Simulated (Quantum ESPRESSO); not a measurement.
# BaF2 (Frankdicksonite): converging a phonon run

Which settings are enough for the phonons of BaF2 (Frankdicksonite)?

Calculated with Quantum ESPRESSO 7.5; DFT LDA, scalar-relativistic, plane waves, PseudoDojo norm-conserving pseudopotentials.

### Step 1. Starting point

The structure is cubic, space group Fm-3m (No. 225). The conventional cell has a = 6.200 Å, b = 6.200 Å, c = 6.200 Å, α = 90.00°, β = 90.00°, γ = 90.00°. Nearest to Ba lie 8 F at 2.68 Å. F has 4 Ba at 2.68 Å nearest. Farther neighbours and most contacts between anions are not listed.

Structure file:

```cif
data_structure
_symmetry_space_group_name_H-M 'Fm-3m'
_symmetry_Int_Tables_number 225
_cell_length_a 6.2001
_cell_length_b 6.2001
_cell_length_c 6.2001
_cell_angle_alpha 90.000
_cell_angle_beta 90.000
_cell_angle_gamma 90.000
_cell_volume 238.34
loop_
_atom_site_label
_atom_site_type_symbol
_atom_site_symmetry_multiplicity
_atom_site_Wyckoff_symbol
_atom_site_fract_x
_atom_site_fract_y
_atom_site_fract_z
_atom_site_occupancy
Ba1 Ba 4 a 0.00000 0.00000 0.00000 1
F1 F 8 c 0.75000 0.25000 0.75000 1
```

### Step 2. A first look

Before anything dear is run, a loose run with smearing shows whether this is a metal and how far the cell is from rest.

probe.in reads:

```
&CONTROL
  calculation = 'scf'
  prefix      = 'x'
  outdir      = './tmp'
  pseudo_dir  = './pseudo'
  tprnfor     = .true.
  tstress     = .true.
  verbosity   = 'high'
/
&SYSTEM
  ibrav       = 0
  nat         = 3
  ntyp        = 2
  ecutwfc     = 84.0
  occupations = 'smearing'
  smearing    = 'gaussian'
  degauss     = 0.01
/
&ELECTRONS
  conv_thr         = 1.0d-07
  mixing_beta      = 0.7
  electron_maxstep = 100
/
ATOMIC_SPECIES
 Ba    137.3270  Ba.upf
 F      18.9984  F.upf
CELL_PARAMETERS angstrom
    -3.100050000    0.000000000    3.100050000
     0.000000000    3.100050000    3.100050000
    -3.100050000    3.100050000    0.000000000
ATOMIC_POSITIONS crystal
 Ba     0.000000000   0.000000000   0.000000000
 F      0.750000000   0.750000000   0.750000000
 F      0.250000000   0.250000000   0.250000000
K_POINTS automatic
 6 6 6 0 0 0
```

On the command line:

```sh
> OMP_NUM_THREADS=1 mpirun -n 8 pw.x -nk 8 -in probe.in > probe.out
```

The program printed:

```text
[banners, grids, parts of the stress and lines that vanish by symmetry left out]
Program PWSCF v.7.5
     Message from routine setup:
     using ibrav=0 with symmetry is DISCOURAGED, use correct ibrav instead
[...]
kinetic-energy cutoff     =      84.0000  Ry
     charge density cutoff     =     336.0000  Ry
     scf convergence threshold =      1.0E-07
[...]
Exchange-correlation= SLA  PW   NOGX NOGC
                           (   1   4   0   0   0   0   0)
[...]
48 Sym. Ops., with inversion, found
[...]
(     0          1          0      )
                  (     0          0          1      )
[...]
(  0.0000000  1.0000000  0.0000000 )
                  ( -0.0000000 -0.0000000  1.0000000 )
[...]
(     1          0         -1      )
                  (     0          0         -1      )
[...]
(     0          1         -1      )
                  (     0          1          0      )
[...]
( -1.0000000  0.0000000  0.0000000 )
                  (  0.0000000  1.0000000 -0.0000000 )
[...]
number of k points=    16  Gaussian smearing, width (Ry)=  0.0100
[...]
End of self-consistent calculation
[...]
the Fermi energy is     6.7381 ev
!    total energy              =    -155.16443635 Ry
[...]
convergence has been achieved in   8 iterations
[...]
atom    1 type  1   force =     0.00000000    0.00000000    0.00000000
     atom    2 type  2   force =     0.00000000   -0.00000000    0.00000000
     atom    3 type  2   force =    -0.00000000    0.00000000   -0.00000000
[...]
Total force =     0.000000     Total SCF correction =     0.000000
[...]
total   stress  (Ry/bohr**3)                   (kbar)     P=      -41.49
[...]
XML data file, charge density, pseudopotentials, collected wavefunctions

   JOB DONE.
```

The job ended after 6.7 s (8 MPI ranks of Intel Xeon at 2.70GHz, shared host; 50 s of CPU time).

Numbers from this step:

```yaml
volume_per_atom: 19.86 Å³
pressure: -4.149 GPa
gap_on_the_k_mesh: 6.451 eV
```

A gap of 6.5 eV opens on this mesh, so the crystal is taken as an insulator; the start stands at -4.1 GPa.

### Step 3. Relaxation

Frequencies change by per cents with a per cent of volume, so the structure is first brought to rest at this level of theory.

relax.in reads:

```
&CONTROL
  calculation   = 'vc-relax'
  prefix        = 'x'
  outdir        = './tmp'
  pseudo_dir    = './pseudo'
  tprnfor       = .true.
  tstress       = .true.
  forc_conv_thr = 2.0d-05
  etot_conv_thr = 1.0d-07
  nstep         = 40
/
&SYSTEM
  ibrav       = 0
  nat         = 3
  ntyp        = 2
  ecutwfc     = 84.0
  occupations = 'fixed'
  nbnd        = 14
/
&ELECTRONS
  conv_thr         = 1.0d-11
  mixing_beta      = 0.7
  electron_maxstep = 100
/
&IONS
/
&CELL
  press_conv_thr = 0.2
/
ATOMIC_SPECIES
 Ba    137.3270  Ba.upf
 F      18.9984  F.upf
CELL_PARAMETERS angstrom
    -3.100050000    0.000000000    3.100050000
     0.000000000    3.100050000    3.100050000
    -3.100050000    3.100050000    0.000000000
ATOMIC_POSITIONS crystal
 Ba     0.000000000   0.000000000   0.000000000
 F      0.750000000   0.750000000   0.750000000
 F      0.250000000   0.250000000   0.250000000
K_POINTS automatic
 8 8 8 0 0 0
```

On the command line:

```sh
> OMP_NUM_THREADS=1 mpirun -n 8 pw.x -nk 8 -in relax.in > relax.out
```

The program printed:

```text
[banners, grids, parts of the stress and lines that vanish by symmetry left out]
[banner, memory and clock lines left out]
Program PWSCF v.7.5

[...]
kinetic-energy cutoff     =      84.0000  Ry
     charge density cutoff     =     336.0000  Ry
     scf convergence threshold =      1.0E-11
[...]
energy convergence thresh.=      1.0E-07
     force convergence thresh. =      2.0E-05
     press convergence thresh. =      2.0E-01
     Exchange-correlation= SLA  PW   NOGX NOGC
                           (   1   4   0   0   0   0   0)
[...]
48 Sym. Ops., with inversion, found
[...]
number of k points=    29
[...]
End of self-consistent calculation
[...]
highest occupied, lowest unoccupied level (ev):     2.7883    9.2207
!    total energy              =    -155.16443631 Ry
[...]
convergence has been achieved in  12 iterations
[...]
atom    1 type  1   force =     0.00000000    0.00000000    0.00000000
     atom    2 type  2   force =     0.00000000    0.00000000   -0.00000000
     atom    3 type  2   force =     0.00000000    0.00000000   -0.00000000
     Total force =     0.000000     Total SCF correction =     0.000000
[...]
total   stress  (Ry/bohr**3)                   (kbar)     P=      -41.54
[...]
number of bfgs steps    =   0
[...]
CELL_PARAMETERS (angstrom)
[...]
ATOMIC_POSITIONS (crystal)
Ba              -0.0000000000        0.0000000000       -0.0000000000
F                0.7500000000        0.7500000000        0.7500000000
F                0.2500000000        0.2500000000        0.2500000000
[...]
New effective cutoffs (rho, wfc):  340.69   85.19
[...]
End of self-consistent calculation
[...]
highest occupied, lowest unoccupied level (ev):     2.9917    9.5113
!    total energy              =    -155.16650385 Ry
[...]
convergence has been achieved in   8 iterations
[...]
atom    1 type  1   force =    -0.00000000   -0.00000000   -0.00000000
     atom    2 type  2   force =    -0.00000000    0.00000000    0.00000000
     atom    3 type  2   force =     0.00000000   -0.00000000   -0.00000000
     Total force =     0.000000     Total SCF correction =     0.000000
[...]
total   stress  (Ry/bohr**3)                   (kbar)     P=      -30.14
[...]
number of bfgs steps    =   1
[...]
CELL_PARAMETERS (angstrom)
[...]
ATOMIC_POSITIONS (crystal)
Ba              -0.0000000000        0.0000000000        0.0000000000
[...]
New effective cutoffs (rho, wfc):  348.08   87.04
[...]
End of self-consistent calculation
[...]
highest occupied, lowest unoccupied level (ev):     3.3126    9.9634
!    total energy              =    -155.16824855 Ry
[...]
convergence has been achieved in   9 iterations
[...]
atom    1 type  1   force =     0.00000000    0.00000000    0.00000000
     atom    2 type  2   force =     0.00000000    0.00000000    0.00000000
     atom    3 type  2   force =    -0.00000000   -0.00000000   -0.00000000
     Total force =     0.000000     Total SCF correction =     0.000000
[...]
total   stress  (Ry/bohr**3)                   (kbar)     P=      -10.43
[...]
number of bfgs steps    =   2
[...]
CELL_PARAMETERS (angstrom)
[...]
ATOMIC_POSITIONS (crystal)
[...]
New effective cutoffs (rho, wfc):  351.95   88.01
[...]
End of self-consistent calculation
[...]
highest occupied, lowest unoccupied level (ev):     3.4846   10.2025
!    total energy              =    -155.16845311 Ry
[...]
convergence has been achieved in   9 iterations
[...]
atom    1 type  1   force =     0.00000000    0.00000000    0.00000000
     atom    2 type  2   force =     0.00000000    0.00000000   -0.00000000
     atom    3 type  2   force =     0.00000000   -0.00000000    0.00000000
     Total force =     0.000000     Total SCF correction =     0.000000
[...]
total   stress  (Ry/bohr**3)                   (kbar)     P=        1.02
[...]
number of bfgs steps    =   3
[...]
CELL_PARAMETERS (angstrom)
[...]
ATOMIC_POSITIONS (crystal)
[...]
New effective cutoffs (rho, wfc):  351.61   87.92
[...]
End of self-consistent calculation
[...]
highest occupied, lowest unoccupied level (ev):     3.4693   10.1812
!    total energy              =    -155.16845497 Ry
[...]
convergence has been achieved in   6 iterations
[...]
atom    1 type  1   force =     0.00000000    0.00000000    0.00000000
     atom    2 type  2   force =     0.00000000    0.00000000   -0.00000000
     atom    3 type  2   force =     0.00000000    0.00000000    0.00000000
     Total force =     0.000000     Total SCF correction =     0.000000
[...]
total   stress  (Ry/bohr**3)                   (kbar)     P=       -0.03
[...]
number of bfgs steps    =   4
[...]
small trust_radius: resetting bfgs history
[...]
CELL_PARAMETERS (angstrom)
[...]
ATOMIC_POSITIONS (crystal)
[...]
New effective cutoffs (rho, wfc):  351.61   87.92
[...]
End of self-consistent calculation
[...]
highest occupied, lowest unoccupied level (ev):     3.4694   10.1814
!    total energy              =    -155.16845497 Ry
[...]
convergence has been achieved in   3 iterations
[...]
atom    1 type  1   force =     0.00000000    0.00000000    0.00000000
     atom    2 type  2   force =    -0.00000000    0.00000000   -0.00000000
     atom    3 type  2   force =     0.00000000   -0.00000000    0.00000000
     Total force =     0.000000     Total SCF correction =     0.000000
[...]
total   stress  (Ry/bohr**3)                   (kbar)     P=       -0.02
[...]
bfgs converged in   6 scf cycles and   5 bfgs steps
[...]
End of BFGS Geometry Optimization
     Final enthalpy           =    -155.1684549666 Ry
     File ./tmp/x.bfgs deleted, as requested
[...]
CELL_PARAMETERS (angstrom)
[...]
ATOMIC_POSITIONS (crystal)
[...]
F                0.7500000000        0.7500000000        0.7500000000
F                0.2500000000        0.2500000000        0.2500000000
[...]
Final scf calculation at the relaxed structure.
[...]
kinetic-energy cutoff     =      84.0000  Ry
     charge density cutoff     =     336.0000  Ry
     scf convergence threshold =      1.0E-13
[...]
press convergence thresh. =      2.0E-01
     Exchange-correlation= SLA  PW   NOGX NOGC
                           (   1   4   0   0   0   0   0)
[...]
48 Sym. Ops., with inversion, found
[...]
number of k points=    29
[...]
End of self-consistent calculation
[...]
highest occupied, lowest unoccupied level (ev):     3.4694   10.1814
!    total energy              =    -155.16845010 Ry
[...]
convergence has been achieved in  13 iterations
[...]
atom    1 type  1   force =    -0.00000000   -0.00000000   -0.00000000
     atom    2 type  2   force =    -0.00000000   -0.00000000   -0.00000000
     atom    3 type  2   force =     0.00000000   -0.00000000    0.00000000
     Total force =     0.000000     Total SCF correction =     0.000000
[...]
total   stress  (Ry/bohr**3)                   (kbar)     P=       -0.10
[...]
XML data file, charge density, pseudopotentials, collected wavefunctions
```

Run time: 64 s. Hardware: 8 MPI ranks.

Relaxation path:

| step | energy less that of the first step (eV) | largest force (eV/Å) | pressure (GPa) | volume (Å³) |
| --- | --- | --- | --- | --- |
| 1 | 0.0000 | 0.0000 | -4.15 | 59.58 |
| 2 | -0.0281 | 0.0000 | -3.01 | 58.33 |
| 3 | -0.0519 | 0.0000 | -1.04 | 56.49 |
| 4 | -0.0547 | 0.0000 | 0.10 | 55.56 |
| 5 | -0.0547 | 0.0000 | 0.00 | 55.64 |
| 6 | -0.0547 | 0.0000 | 0.00 | 55.64 |
| 7 | -0.0546 | 0.0000 | -0.01 | 55.64 |

| conventional cell, symmetrised | before | after | change |
| --- | --- | --- | --- |
| a (Å) | 6.200 | 6.060 | -2.3 % |
| b (Å) | 6.200 | 6.060 | -2.3 % |
| c (Å) | 6.200 | 6.060 | -2.3 % |
| volume (Å³/atom) | 19.86 | 18.55 | -6.6 % |

The relaxed structure:

```cif
data_structure
_symmetry_space_group_name_H-M 'P 1'
_symmetry_Int_Tables_number 1
_cell_length_a 4.2851
_cell_length_b 4.2851
_cell_length_c 4.2851
_cell_angle_alpha 60.000
_cell_angle_beta 60.000
_cell_angle_gamma 60.000
_cell_volume 55.64
loop_
_atom_site_label
_atom_site_type_symbol
_atom_site_fract_x
_atom_site_fract_y
_atom_site_fract_z
_atom_site_occupancy
Ba1 Ba 0.00000 0.00000 0.00000 1
F2 F 0.75000 0.75000 0.75000 1
F3 F 0.25000 0.25000 0.25000 1
```

The last row of the table of steps is pw.x's closing run on a basis chosen anew for the final cell, so its energy can jump.

Numbers from this step:

| Property | Result |
| --- | --- |
| volume per atom | 18.55 Å³ |
| pressure | -0.01 GPa |
| gap on the k-mesh | 6.712 eV |

The volume changes by -6.6 % from the cell with which this run began.

### Step 4. Ground state

The response is built on this ground state, so it is converged far tighter than an energy would need. With a gap, occupations are fixed, which also allows the response to an electric field.

scf.in reads:

```
&CONTROL
  calculation = 'scf'
  prefix      = 'x'
  outdir      = './tmp'
  pseudo_dir  = './pseudo'
  tprnfor     = .true.
  tstress     = .true.
/
&SYSTEM
  ibrav       = 0
  nat         = 3
  ntyp        = 2
  ecutwfc     = 84.0
  occupations = 'fixed'
  nbnd        = 14
/
&ELECTRONS
  conv_thr         = 1.0d-12
  mixing_beta      = 0.7
  electron_maxstep = 100
/
ATOMIC_SPECIES
 Ba    137.3270  Ba.upf
 F      18.9984  F.upf
CELL_PARAMETERS angstrom
    -3.029992242    0.000000000    3.029992242
     0.000000000    3.029992242    3.029992242
    -3.029992242    3.029992242    0.000000000
ATOMIC_POSITIONS crystal
 Ba     0.000000000   0.000000000   0.000000000
 F      0.750000000   0.750000000   0.750000000
 F      0.250000000   0.250000000   0.250000000
K_POINTS automatic
 8 8 8 0 0 0
```

On the command line:

```sh
> OMP_NUM_THREADS=1 mpirun -n 8 pw.x -nk 8 -in scf.in > scf.out
```

The program printed:

```text
[banners, grids, parts of the stress and lines that vanish by symmetry left out]
[banner, memory and clock lines left out]
Program PWSCF v.7.5

[...]
kinetic-energy cutoff     =      84.0000  Ry
     charge density cutoff     =     336.0000  Ry
     scf convergence threshold =      1.0E-12
[...]
Exchange-correlation= SLA  PW   NOGX NOGC
                           (   1   4   0   0   0   0   0)
[...]
48 Sym. Ops., with inversion, found
[...]
number of k points=    29
[...]
End of self-consistent calculation
[...]
highest occupied, lowest unoccupied level (ev):     3.4694   10.1814
!    total energy              =    -155.16845010 Ry
[...]
convergence has been achieved in  12 iterations
[...]
atom    1 type  1   force =     0.00000000    0.00000000    0.00000000
     atom    2 type  2   force =     0.00000000    0.00000000    0.00000000
     atom    3 type  2   force =     0.00000000   -0.00000000    0.00000000
     Total force =     0.000000     Total SCF correction =     0.000000
[...]
total   stress  (Ry/bohr**3)                   (kbar)     P=       -0.10
[...]
XML data file, charge density, pseudopotentials, collected wavefunctions
```

Wall time 12 s (8 MPI ranks).

The cell stands at -0.01 GPa, close enough for phonons.

(Part 1 of 8 ends here.)

[Host names and launcher messages were left out of these logs when they were recorded.]

[Logs are printed without paths, hosts, clocks, repeated set-up lines and the standing remarks that a program may print on its own settings, such as how far it seeks lower states.]

[Hosts, paths, dates, database ids (printed as entryN), source tags and the programs' standing remarks are cut or masked in the printed files.]
